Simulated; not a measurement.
# Phonons of NbC (Niobocarbide, Fm-3m) against volume

Aim: how do the optical modes of NbC (Niobocarbide, Fm-3m) move with volume?

Main program and level: unnamed code; DFT PBEsol, scalar-relativistic, plane waves, PAW; PAW set soft_1.

### Step 1. The starting structure

The structure is cubic, space group Fm-3m (No. 225). Conventional cell: a = 4.469 Å, b = 4.469 Å, c = 4.469 Å, α = 90.00°, β = 90.00°, γ = 90.00°. Nearest to C lie 6 Nb at 2.23 Å. Nb has 6 C at 2.23 Å nearest. Farther neighbours are not listed.

### Step 2. Bringing the structure to rest

Harmonic phonons are second derivatives at a point where the forces vanish, and they are wanted at zero stress, so atoms and cell are relaxed first.

input.yaml reads:

```yaml
crystal:
  lattice:
    - [0.0, 2.23455, 2.23455]
    - [2.23455, 0.0, 2.23455]
    - [2.23455, 2.23455, 0.0]
  atoms:
    - { symbol: C, position: [0.5, 0.5, 0.5] }
    - { symbol: Nb, position: [0.0, 0.0, 0.0] }
kpoints:
  mp_grid: { grid: [16, 16, 16] }
hamiltonian:
  xc: pbesol
  pseudopotentials: { kind: paw, paw: { folder: soft_1 }, xc_functional: pbe }
scf:
  occupations: { method: gaussian, width: 0.1 }
output:
  forces: true
  stress: true
  eigenvalues: true
relax:
  adjacent_minimum: "off"
  f_tol: 0.005
  max_steps: 80
  cell: { stress_tol: 0.05 }
```

Started as:

```
> dft run input.yaml --threads 4 --pin off --max-ram 10240MiB --backend cpu --events-out ev --progress --plain --runs-dir out
```

Numbers of over 12 decimals in the logs are rounded to 6 here.

Output:

```text
Engine: dft, x86_64-unknown-linux-gnu
Pseudopotentials: kind: paw
Pseudopotential: C, paw, valence charge 4, recommended cutoff 420 eV (normal), soft_1/C.paw
Pseudopotential: Nb, paw, valence charge 13, recommended cutoff 420 eV (normal), soft_1/Nb.paw
Functional definition: PBEsol
  exchange = pbesol_x
  correlation = pbesol_c
Crystal: 2 atoms, lattice volume = 22.315 Å³
Basis set: ecut = 420 eV, 411 PW (Γ), exchange–correlation on 48×48×48 points (8 copies of the dense FFT grid, shifted against one another)
Bands: 13, of which v1, the nominal top of the filled ones, is band 9 counted from 1 (8 counted from 0)
Symmetry: 48 space group operations
Space group: Fm-3m (ITA 225), of the structure as read, at distance tolerance 2.8e-5 Å
k-points: 145 of 4096
Non-local potential: C, projectors of the file, l = 0: 2, l = 1: 2, l = 2: 1
Non-local potential: Nb, projectors of the file, l = 0: 3, l = 1: 2, l = 2: 2, l = 3: 1
PAW form: soft (Blöchl's): semilocal exchange-correlation on the pseudo side does not see the compensation charge
PAW frozen core: C, regenerated for the run's functional, and the local potential with it (the file was generated under x = pbe(κ = 0.804, μ = 0.219515), c = pbe(β = 0.066725))
PAW frozen core: Nb, regenerated for the run's functional, and the local potential with it (the file was generated under x = pbe(κ = 0.804, μ = 0.219515), c = pbe(β = 0.066725))
PAW one-centre angular grid: C, 110 points (default); XC on 64 Gauss nodes
PAW one-centre angular grid: Nb, 590 points (default); XC on 64 Gauss nodes
Initial density: superposition of atomic densities (chi_scale 0.1, normalization cell, long waves kept (reshape's long-wave potential 0.00 eV rms))
Initial wavefunctions: pseudopotential atomic-orbital guess
Functional: x = pbesol(κ = 0.804, μ = 0.123457), c = pbesol(β = 0.046)
SCF iter   1: F=—  HF=-4745.556419 eV  |F-HF|=—  |Δ(HF+E_count)|=         —  Δρ=1.59e-1  dr2=8.34e0  ethr=3.10e-3  ⟨swp⟩=5.0  Hψ=9135  notcnv=0
preconditioner: auto → none  [metal: Δε(μ)=0.006 eV  Ē_g=10.626 eV  σ=0.100 eV  W_gap=0.04  n_scr=8 (ndim 8)  ℏωp=23.6 eV  f_vac=0.000  D(μ)=0.82/eV (n_scr^D=8)  sad-step TF]
SCF iter   2: F=—  HF=-4744.478769 eV  |F-HF|=—  |Δ(HF+E_count)|=    1.08e0  Δρ=1.13e-1  dr2=4.20e0  ethr=3.10e-3  ⟨swp⟩=2.1  Hψ=3697  notcnv=0  defer=53
SCF iter   3: F=—  HF=-4743.440599 eV  |F-HF|=—  |Δ(HF+E_count)|=    1.04e0  Δρ=1.99e-2  dr2=1.22e-1  ethr=3.10e-3  ⟨swp⟩=2.7  Hψ=3598  notcnv=0  defer=53
SCF iter   4: F=—  HF=-4743.414650 eV  |F-HF|=—  |Δ(HF+E_count)|=   2.59e-2  Δρ=1.23e-3  dr2=1.46e-4  ethr=7.16e-4  ⟨swp⟩=2.0  Hψ=3603  notcnv=0  defer=53
SCF iter   5: F=—  HF=-4743.414815 eV  |F-HF|=—  |Δ(HF+E_count)|=   1.65e-4  Δρ=2.43e-4  dr2=5.88e-6  ethr=8.59e-7  ⟨swp⟩=2.1  Hψ=2611  notcnv=0  defer=53
SCF iter   6: F=—  HF=-4743.414818 eV  |F-HF|=—  |Δ(HF+E_count)|=   2.20e-6  Δρ=1.73e-5  dr2=1.45e-8  ethr=5.88e-10  ⟨swp⟩=5.0  Hψ=8466  notcnv=0
SCF iter   7: F=-4743.414818 eV  HF=-4743.414818 eV  |F-HF|=1.55e-9  |Δ(HF+E_count)|=   1.99e-8  Δρ=2.65e-6  dr2=1.97e-9  ethr=8.52e-11  ⟨swp⟩=2.0  Hψ=5629  notcnv=0
SCF 1 converged in 7 iterations: F = -4743.414818 eV  dr2 = 1.97e-9
  greatest PAW one-centre occupation: 0.998 electrons in one spin orbital (limit 2), on the Nb atom at site 1 (counted from 0), in its partial waves of l = 0
relax step   1: F+E_penalty+E_count = -4743.41481757 eV  Δ(F+E_penalty+E_count) = +0.000e0 eV  max|allowed force component| = 5.292e-30 eV/Å  Δτ_max = 0.0000 Å  P = -4.033 GPa  Ω = 22.315 Å³  (7 SCF iters, dr2 threshold 1.00e-7 eV, accepted)
Crystal: 2 atoms, lattice volume = 21.881 Å³
Initial density: handed on by an earlier stage of this run
Initial wavefunctions: those handed on with the density
iter 1 solved again at ethr=3.89e-5 eV; its pass at ethr=3.10e-3 eV (dr2=6.61e-3 eV) is discarded
SCF iter   1: F=—  HF=-4743.419273 eV  |F-HF|=—  |Δ(HF+E_count)|=         —  Δρ=4.76e-3  dr2=6.28e-3  ethr=3.89e-5  ⟨swp⟩=1.0  Hψ=10819  notcnv=0
preconditioner: auto → none  [metal: Δε(μ)=0.051 eV  Ē_g=9.566 eV  σ=0.100 eV  W_gap=0.28  n_scr=8 (ndim 8)  ℏωp=23.8 eV  f_vac=0.000  D(μ)=0.70/eV (n_scr^D=0)]
SCF iter   2: F=—  HF=-4743.418077 eV  |F-HF|=—  |Δ(HF+E_count)|=   1.20e-3  Δρ=1.90e-3  dr2=1.06e-3  ethr=3.69e-5  ⟨swp⟩=1.2  Hψ=1948  notcnv=0
SCF iter   3: F=—  HF=-4743.417830 eV  |F-HF|=—  |Δ(HF+E_count)|=   2.46e-4  Δρ=2.57e-4  dr2=1.33e-5  ethr=6.23e-6  ⟨swp⟩=1.6  Hψ=2132  notcnv=0
SCF iter   4: F=—  HF=-4743.417828 eV  |F-HF|=—  |Δ(HF+E_count)|=   1.83e-6  Δρ=3.53e-5  dr2=1.40e-7  ethr=7.82e-8  ⟨swp⟩=2.1  Hψ=2346  notcnv=0
iter 5 did not close the SCF: its close was put off for the readings that it lacked (scf_convergence_deferred on its scf_iter line)
SCF iter   5: F=-4743.417829 eV  HF=-4743.417829 eV  |F-HF|=8.82e-10  |Δ(HF+E_count)|=   4.78e-8  Δρ=5.89e-6  dr2=3.50e-9  ethr=8.24e-10  ⟨swp⟩=2.4  Hψ=2861  notcnv=0
SCF iter   6: F=-4743.417829 eV  HF=-4743.417829 eV  |F-HF|=1.36e-10  |Δ(HF+E_count)|=  7.27e-10  Δρ=7.76e-7  dr2=1.64e-10  ethr=2.06e-11  ⟨swp⟩=1.7  Hψ=5189  notcnv=0
SCF 2 converged in 6 iterations: F = -4743.417829 eV  dr2 = 1.64e-10
relax step   2: F+E_penalty+E_count = -4743.41782854 eV  Δ(F+E_penalty+E_count) = -3.011e-3 eV  max|allowed force component| = 1.078e-29 eV/Å  Δτ_max = 0.0000 Å  P = +2.199 GPa  Ω = 21.881 Å³  energy of the carried Pulay correction = +3.844e-4 eV  (6 SCF iters, dr2 threshold 2.00e-7 eV, accepted)
Crystal: 2 atoms, lattice volume = 22.032 Å³
iter 1 solved again at ethr=4.86e-6 eV; its pass at ethr=3.10e-3 eV (dr2=8.26e-4 eV) is discarded
SCF iter   1: F=—  HF=-4743.418888 eV  |F-HF|=—  |Δ(HF+E_count)|=         —  Δρ=1.68e-3  dr2=7.94e-4  ethr=4.86e-6  ⟨swp⟩=1.0  Hψ=10358  notcnv=0
preconditioner: auto → none  [metal: Δε(μ)=0.090 eV  Ē_g=9.484 eV  σ=0.100 eV  W_gap=0.48  n_scr=8 (ndim 8)  ℏωp=23.7 eV  f_vac=0.000  D(μ)=0.72/eV (n_scr^D=0)]
SCF iter   2: F=—  HF=-4743.418737 eV  |F-HF|=—  |Δ(HF+E_count)|=   1.51e-4  Δρ=6.73e-4  dr2=1.34e-4  ethr=4.67e-6  ⟨swp⟩=1.2  Hψ=1950  notcnv=0
SCF iter   3: F=—  HF=-4743.418705 eV  |F-HF|=—  |Δ(HF+E_count)|=   3.18e-5  Δρ=9.05e-5  dr2=1.65e-6  ethr=7.88e-7  ⟨swp⟩=1.6  Hψ=2155  notcnv=0
iter 4 did not close the SCF: its close was put off for the readings that it lacked (scf_convergence_deferred on its scf_iter line)
SCF iter   4: F=-4743.418705 eV  HF=-4743.418705 eV  |F-HF|=8.67e-10  |Δ(HF+E_count)|=   3.24e-7  Δρ=1.25e-5  dr2=1.75e-8  ethr=9.70e-9  ⟨swp⟩=2.1  Hψ=2364  notcnv=0
iter 5 did not close the SCF: its close was put off for the readings that it lacked (scf_convergence_deferred on its scf_iter line)
SCF iter   5: F=-4743.418705 eV  HF=-4743.418705 eV  |F-HF|=7.91e-11  |Δ(HF+E_count)|=   6.28e-9  Δρ=2.00e-6  dr2=3.89e-10  ethr=1.03e-10  ⟨swp⟩=2.3  Hψ=2805  notcnv=0
SCF iter   6: F=-4743.418705 eV  HF=-4743.418705 eV  |F-HF|=1.82e-11  |Δ(HF+E_count)|=  9.91e-11  Δρ=2.80e-7  dr2=2.19e-11  ethr=2.29e-12  ⟨swp⟩=1.0  Hψ=4947  notcnv=0
SCF 3 converged in 6 iterations: F = -4743.418705 eV  dr2 = 2.19e-11
relax step   3: F+E_penalty+E_count = -4743.41870474 eV  Δ(F+E_penalty+E_count) = -8.762e-4 eV  max|allowed force component| = 2.367e-30 eV/Å  Δτ_max = 0.0000 Å  P = -0.044 GPa  Ω = 22.032 Å³  energy of the carried Pulay correction = +2.496e-4 eV  (6 SCF iters, dr2 threshold 2.00e-7 eV, accepted)
[...]
relax step   4: F+E_penalty+E_count = -4743.41846501 eV  Δ(F+E_penalty+E_count) = +2.397e-4 eV  max|allowed force component| = 2.334e-30 eV/Å  Δτ_max = 0.0000 Å  P = -0.059 GPa  Ω = 22.032 Å³  stress off target by 5.93e-2 GPa  SCF on the basis re-selected at this cell (its energy is not comparable with the rows above)  (8 SCF iters)
[...]
relax step   5: F+E_penalty+E_count = -4743.41846938 eV  Δ(F+E_penalty+E_count) = -4.370e-6 eV  max|allowed force component| = 2.630e-30 eV/Å  Δτ_max = 0.0000 Å  P = -0.001 GPa  Ω = 22.028 Å³  energy of the carried Pulay correction = +3.617e-6 eV  (7 SCF iters, dr2 threshold 8.78e-9 eV, accepted)
iter 1 solved again at ethr=2.90e-8 eV; its pass at ethr=3.10e-3 eV (dr2=4.93e-6 eV) is discarded
SCF iter   1: F=—  HF=-4743.418460 eV  |F-HF|=—  |Δ(HF+E_count)|=         —  Δρ=1.54e-6  dr2=2.07e-10  ethr=2.90e-8  ⟨swp⟩=3.1  Hψ=14954  notcnv=0
eigensolver tolerance schedule: the retry pair's looser diagonalisation over-reported the residual by 23798.99 of it (diagonalisation noise at 0.29 of the residual, at the tolerance the schedule requests for it); recorded, not acted on — ethr = c·dr2/N_el stays at c = 1.0e-1
preconditioner: auto → none  [metal: Δε(μ)=0.082 eV  Ē_g=9.491 eV  σ=0.100 eV  W_gap=0.44  n_scr=8 (ndim 8)  ℏωp=23.7 eV  f_vac=0.000  D(μ)=0.71/eV (n_scr^D=0)]
SCF iter   2: F=—  HF=-4743.418460 eV  |F-HF|=—  |Δ(HF+E_count)|=   4.51e-7  Δρ=7.52e-7  dr2=4.19e-11  ethr=1.22e-12  ⟨swp⟩=3.0  Hψ=3941  notcnv=0
iter 3 did not close the SCF: its close was put off for the readings that it lacked (scf_convergence_deferred on its scf_iter line)
SCF iter   3: F=-4743.418460 eV  HF=-4743.418460 eV  |F-HF|=5.46e-12  |Δ(HF+E_count)|=  6.37e-12  Δρ=4.29e-7  dr2=1.04e-11  ethr=1.00e-12  ⟨swp⟩=1.0  Hψ=1885  notcnv=0
iter 4 did not close the SCF: its close was put off for the readings that it lacked (scf_convergence_deferred on its scf_iter line)
SCF iter   4: F=-4743.418460 eV  HF=-4743.418460 eV  |F-HF|=9.09e-13  |Δ(HF+E_count)|=  8.19e-12  Δρ=3.17e-8  dr2=2.59e-13  ethr=1.00e-12  ⟨swp⟩=1.0  Hψ=1885  notcnv=0
iter 5 did not close the SCF: its close was put off for the readings that it lacked (scf_convergence_deferred on its scf_iter line)
SCF iter   5: F=-4743.418460 eV  HF=-4743.418460 eV  |F-HF|=1.82e-12  |Δ(HF+E_count)|=    0.00e0  Δρ=1.15e-8  dr2=2.73e-14  ethr=1.00e-12  ⟨swp⟩=1.0  Hψ=1885  notcnv=0
iter 6 did not close the SCF: its close was put off for the readings that it lacked (scf_convergence_deferred on its scf_iter line)
SCF iter   6: F=-4743.418460 eV  HF=-4743.418460 eV  |F-HF|=0.00e0  |Δ(HF+E_count)|=    0.00e0  Δρ=4.52e-9  dr2=5.44e-15  ethr=1.00e-12  ⟨swp⟩=1.0  Hψ=1885  notcnv=0
SCF iter   7: F=-4743.418460 eV  HF=-4743.418460 eV  |F-HF|=9.09e-13  |Δ(HF+E_count)|=    0.00e0  Δρ=1.62e-9  dr2=6.66e-16  ethr=1.00e-12  ⟨swp⟩=2.0  Hψ=4908  notcnv=0
SCF 6 converged in 7 iterations: F = -4743.418460 eV  dr2 = 6.66e-16
relax step   6: F+E_penalty+E_count = -4743.41845952 eV  Δ(F+E_penalty+E_count) = +9.856e-6 eV  max|allowed force component| = 1.528e-30 eV/Å  Δτ_max = 0.0000 Å  P = -0.001 GPa  Ω = 22.028 Å³  stress off target by 7.86e-4 GPa  SCF on the basis re-selected at this cell (its energy is not comparable with the rows above)  (7 SCF iters)
basis re-selected at this cell: Δ(F+E_penalty+E_count) = +9.856e-6 eV, ΔP = -0.000 GPa vs the last step (what re-selecting the basis moved, of the pressure what is left beyond the Pulay correction that the steps carried, after the strain that the cell walked since its last selection, with what the two solves' SCF thresholds leave and, on support functions, any second-order correction that the steps lacked; it is no m [...]
SCF converged after 7 iterations
Free energy (F): -4743.418460 eV
Harris-Foulkes:  -4743.418460 eV  (|F-HF|=9.09e-13)
Internal energy: -4743.414888 eV  (E = F + TS)
E sigma→0 (E₀):  -4743.416674 eV
Entropy (-TS):   -0.003572 eV (-1.786 meV/atom)
Fermi energy:    18.948956 eV
--- Per-component energies (eV) ---
  E_band       = -29.351197
  E_kinetic    = 460.959988
  E_local      = -641.021764  (includes V_loc(G=0)·N_el)
  E_nonlocal   = 117.318100
  E_hartree    = 209.427482
  E_xc         = -213.169449
  E_vxc        = -260.311383  (∫ρ·V_xc dr)
  E_paw        = -3121.394169  (= ΣΔE_a)
  E_vpaw       = -125.151146  (= ΣTr[D̂ρ^β])
  E_aug_tail   = 0.000047  (compensation charges beyond the density's cutoff)
  E_ewald      = -1555.744932
  E_core_change = 0.209810  (= ΣΔE_core)
  E_smearing   = -0.003572  (= −TS)
  E_closure    = 0.000000  (closes the sum)
  Σ components = -4743.418460   (vs F -4743.418460, Δ=0.00e0)
--- Forces (eV/Å), atoms counted from 1 ---
  atom   1  C      0.00000000    -0.00000000     0.00000000
  atom   2  Nb    -0.00000000    -0.00000000    -0.00000000
  max |Σ_I F_I| component: 3.12e-30 eV/Å
--- Stress (GPa, compression-positive) ---
       -0.000786      -0.000000      -0.000000
       -0.000000      -0.000786      -0.000000
       -0.000000      -0.000000      -0.000786
  P = ⅓ Tr σ = -0.0008 GPa (-0.008 kbar)
--- Band table (eV; the first three rows and the last of 145) ---
  k-point 0: bands = [... 5 lower, 17.6153, 17.6153, 17.6153, 18.7608, 18.7608, 18.7608, 19.3318, 19.3318]
  k-point 1: bands = [... 5 lower, 17.1538, 17.4543, 17.4543, 18.1571, 18.1571, 19.0257, 20.2970, 20.2970]
  k-point 2: bands = [... 5 lower, 16.2632, 16.6659, 16.6659, 18.2244, 18.2244, 19.4035, 21.6083, 21.6083]
  k-point 144: bands = [... 5 lower, 14.2751, 14.5423, 14.5423, 20.5386, 20.5386, 22.3022, 24.2738, 24.5410]
--- Relaxed structure (4 steps of the walk, 4 accepted, 2 SCFs on fresh bases) ---
  F+E_penalty+E_count = -4743.41845952 eV   max|allowed force component| = 1.528e-30 eV/Å   (the final SCF, on the basis selected at the relaxed cell)
  cell:  # Å, volume = 22.0283 Å³
    - [0, 2.224933, 2.224933]
    - [2.224933, 0, 2.224933]
    - [2.224933, 2.224933, 0]
  atoms:
    - { symbol: C, position: [0.5, 0.5, 0.5] }
    - { symbol: Nb, position: [0, 0, 0] }
```

It took 4.3 s on 4 threads of AMD EPYC 7B13 (Zen 3), shared host; peak memory 0.41 GiB; 14 s of CPU time.

Relaxation path:

```
step  energy less that of the first step (eV)  largest force component (eV/Å)  pressure (GPa)  volume (Å³)
   1                                   0.0000                          0.0000           -4.03        22.32
   2                                  -0.0030                          0.0000            2.20        21.88
   3                                  -0.0039                          0.0000           -0.04        22.03
  4*                                  -0.0036                          0.0000           -0.06        22.03
   5                                  -0.0037                          0.0000            0.00        22.03
  6*                                  -0.0036                          0.0000            0.00        22.03
```

Relaxation steps marked * repeat the geometry before them on a plane-wave basis chosen anew for their cell, so energy and pressure can jump there.

The run keeps the 48 symmetry operations that it works with, so distortions that break them were not tested.

```
conventional cell, symmetrised  before  after  change
                         a (Å)   4.469  4.450  -0.4 %
                         b (Å)   4.469  4.450  -0.4 %
                         c (Å)   4.469  4.450  -0.4 %
              volume (Å³/atom)   11.16  11.01  -1.3 %
```

The relaxed structure:

```cif
data_structure
_symmetry_space_group_name_H-M 'P 1'
_symmetry_Int_Tables_number 1
_cell_length_a 3.1465
_cell_length_b 3.1465
_cell_length_c 3.1465
_cell_angle_alpha 60.000
_cell_angle_beta 60.000
_cell_angle_gamma 60.000
_cell_volume 22.03
loop_
_atom_site_label
_atom_site_type_symbol
_atom_site_fract_x
_atom_site_fract_y
_atom_site_fract_z
_atom_site_occupancy
C1 C 0.50000 0.50000 0.50000 1
Nb2 Nb 0.00000 0.00000 0.00000 1
```

This step gave:

| Quantity | Value |
| --- | --- |
| pressure | -7.86e-4 GPa |
| volume per atom | 11.01 Å³ |
| gap on the k-mesh | 0 eV |

In this step the volume went from 11.16 to 11.01 Å³/atom.

### Step 3. Tight relaxation

Phonons need small forces and stress, so the relaxation is finished with tight tolerances on 16×16×16 k points.

input.yaml, the sections that differ from step 2:

```yaml
crystal:
  lattice:
    - [0.0, 2.2249334338, 2.2249334338]
    - [2.2249334338, 0.0, 2.2249334338]
    - [2.2249334338, 2.2249334338, 0.0]
  atoms:
    - { symbol: C, position: [0.5, 0.5, 0.5] }
    - { symbol: Nb, position: [0.0, 0.0, 0.0] }
scf:
  occupations: { method: methfessel_paxton, width: 0.2 }
relax:
  adjacent_minimum: "off"
  f_tol: 0.001
  max_steps: 60
  cell: { stress_tol: 0.01 }
# kpoints, hamiltonian, output: as in step 2
```

Output:

```text
[...]
Crystal: 2 atoms, lattice volume = 22.028 Å³
Basis set: ecut = 420 eV, 411 PW (Γ), exchange–correlation on 48×48×48 points (8 copies of the dense FFT grid, shifted against one another)
Bands: 13, of which v1, the nominal top of the filled ones, is band 9 counted from 1 (8 counted from 0)
Symmetry: 48 space group operations
[...]
k-points: 145 of 4096
[...]
k-point 144: bands = [... 5 lower, 14.2763, 14.5435, 14.5435, 20.5402, 20.5402, 22.3040, 24.2757, 24.5431, ... 4 higher]
--- Relaxed structure (2 steps of the walk, 2 accepted, 1 SCFs on fresh bases) ---
[...]
cell:  # Å, volume = 22.0268 Å³
    - [0, 2.224882, 2.224882]
    - [2.224882, 0, 2.224882]
    - [2.224882, 2.224882, 0]
  atoms:
    - { symbol: C, position: [0.5, 0.5, 0.5] }
    - { symbol: Nb, position: [0, 0, 0] }
[key lines of the parts left out:]
SCF converged after 5 iterations
Free energy (F): -4743.416643 eV
Fermi energy:    18.956885 eV
P = ⅓ Tr σ = 0.0073 GPa (0.073 kbar)
```

The job ended after 2.4 s (4 threads; peak memory 0.42 GiB; 8.1 s of CPU time).

Little changed from the start: no atom moved by 0.005 Å and no cell edge by 0.1 %.

Numbers from this step:

```
pressure : 0.007291 GPa
```

The forces vanish by symmetry and the pressure is 0.007 GPa, within the tolerances set. The cell now holds 11.01 Å³/atom.

(Part 1 of 2 ends here.)

[Logs are printed without paths, hosts, clocks, repeated set-up lines and the standing remarks that a program may print on its own settings, such as how far it seeks lower states.]

[Hosts, paths, dates, database ids (printed as entryN), source tags and the programs' standing remarks are cut or masked in the printed files.]
